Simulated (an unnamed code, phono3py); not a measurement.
Entries from a set of simulations; values are calculated unless marked as measured.

**Scattering channels in CdS (Greenockite, P6_3mc), one at a time**

The structure is hexagonal, space group P6_3mc (No. 186). The conventional cell has a = 4.074 Å, b = 4.074 Å, c = 6.638 Å, α = 90.00°, β = 90.00°, γ = 120.00°. Nearest to Cd lie 4 S at 2.49 to 2.50 Å. Nearest to S lie 4 Cd at 2.49 to 2.50 Å. Farther neighbours and most contacts between anions are not listed.

```
method                                          : DFT LDA, scalar-relativistic, plane waves, PAW; phono3py on the unnamed code's force constants (and 1 further level or step)
program                                         : the unnamed code and phono3py 4.10.0
settings of one run                             : third order supercell 3×3×2, 3×3×2 supercell, pair cutoff 4.928 Å, dipole term on, q-mesh of the transport sums 15×15×7, isotopes natural, solver RTA, delta function tetrahedron
notes                                           : The database entry behind the starting cell differs from later determinations by our own check (about 0.35 % long). The last step of the mesh series (17x17x9 to 21x21x11) moves κ at 300 K by +0.4 %, while the coarsest mesh gives 56 % of the densest value. A measured thermal conductivity near room temperature is 16 W/m/K (arXiv:1611.05714); the calculated 17.3 W/m/K differs by +8 %. Part of this agreement may be a cancellation, since four-phonon scattering and the shift of frequencies with temperature are both left out.
κ at 300 K, RTA, natural isotopes, mesh 15×15×7 : 15.3 W/m/K
κ at 300 K, RTA, pure, mesh 15×15×7             : 17.2 W/m/K
κ at 300 K, LBTE, mesh 15×15×7                  : 17.3 W/m/K
κ at 300 K, with coherences, mesh 15×15×7       : 15.4 W/m/K
κ at 300 K, no dipole term, mesh 15×15×7        : 16.1 W/m/K
```

On these constants κ of CdS (Greenockite) at 300 K is 15.3 W/(m K) in the base run, by relaxation time; smearing and coherences move that between 9.67 and 15.4. The full solution gives 17.3 W/(m K) (phono3py, mesh 15×15×7). On the same constants and mesh the unnamed code's figure, which includes its coherence part, and phono3py's, which doesn't, differ by up to 1.4 %; with phono3py's own coherence part added, which is defined differently, the largest difference is 0.47 %.

Measured cost of this study's runs, whether or not they are used above (LDA, CdS, 4 atoms in the unit cell, supercell 3×3×2, third-order supercell 3×3×2), on shared hosts:

| program | run | k-mesh | cutoff | dense mesh | hardware | runs | wall time |
| --- | --- | --- | --- | --- | --- | --- | --- |
| unnamed code | finite-displacement phonons and thermal conductivity | 6×6×4 | 420 eV | 15×15×7 | 1 × NVIDIA GB200 with 18 threads of Arm Neoverse V2 | 1 | 5.8 min |
| phono3py | three-phonon scattering from given force constants | – | – | 15×15×7 | 8 threads of Arm Neoverse V1 | 10 | 13 s to 3.4 min each |
| phono3py | three-phonon scattering from given force constants (altered settings) | – | – | 3×3×3 | 8 threads of Arm Neoverse V1 | 1 | 0.62 s |
| phono3py | three-phonon scattering from given force constants (altered settings) | – | – | 7×7×3 | 8 threads of Arm Neoverse V1 | 1 | 0.82 s |
| phono3py | three-phonon scattering from given force constants (altered settings) | – | – | 9×9×5 | 8 threads of Arm Neoverse V1 | 1 | 1.7 s |
| phono3py | three-phonon scattering from given force constants | – | – | 13×13×7 | 8 threads of Arm Neoverse V1 | 1 | 8.1 s |
| phono3py | three-phonon scattering from given force constants | – | – | 17×17×9 | 8 threads of Arm Neoverse V1 | 1 | 34 s |
| phono3py | three-phonon scattering from given force constants | – | – | 21×21×11 | 8 threads of Arm Neoverse V1 | 2 | 0.75 s to 1.9 min each |
| phono3py | three-phonon scattering from given force constants (altered settings) | – | – | 15×15×7 | 8 threads of Arm Neoverse V1 | 1 | 14 s |

Each time is that of one step. Some steps read the files of earlier runs, which need not all be listed here.

[Logs are printed without paths, hosts, clocks, repeated set-up lines and the standing remarks that a program may print on its own settings, such as how far it seeks lower states.]

[Hosts, paths, dates, database ids (printed as entryN), source tags and the programs' standing remarks are cut or masked in the printed files.]

[A step with changed settings may run another functional than the one named; its input shows which.]
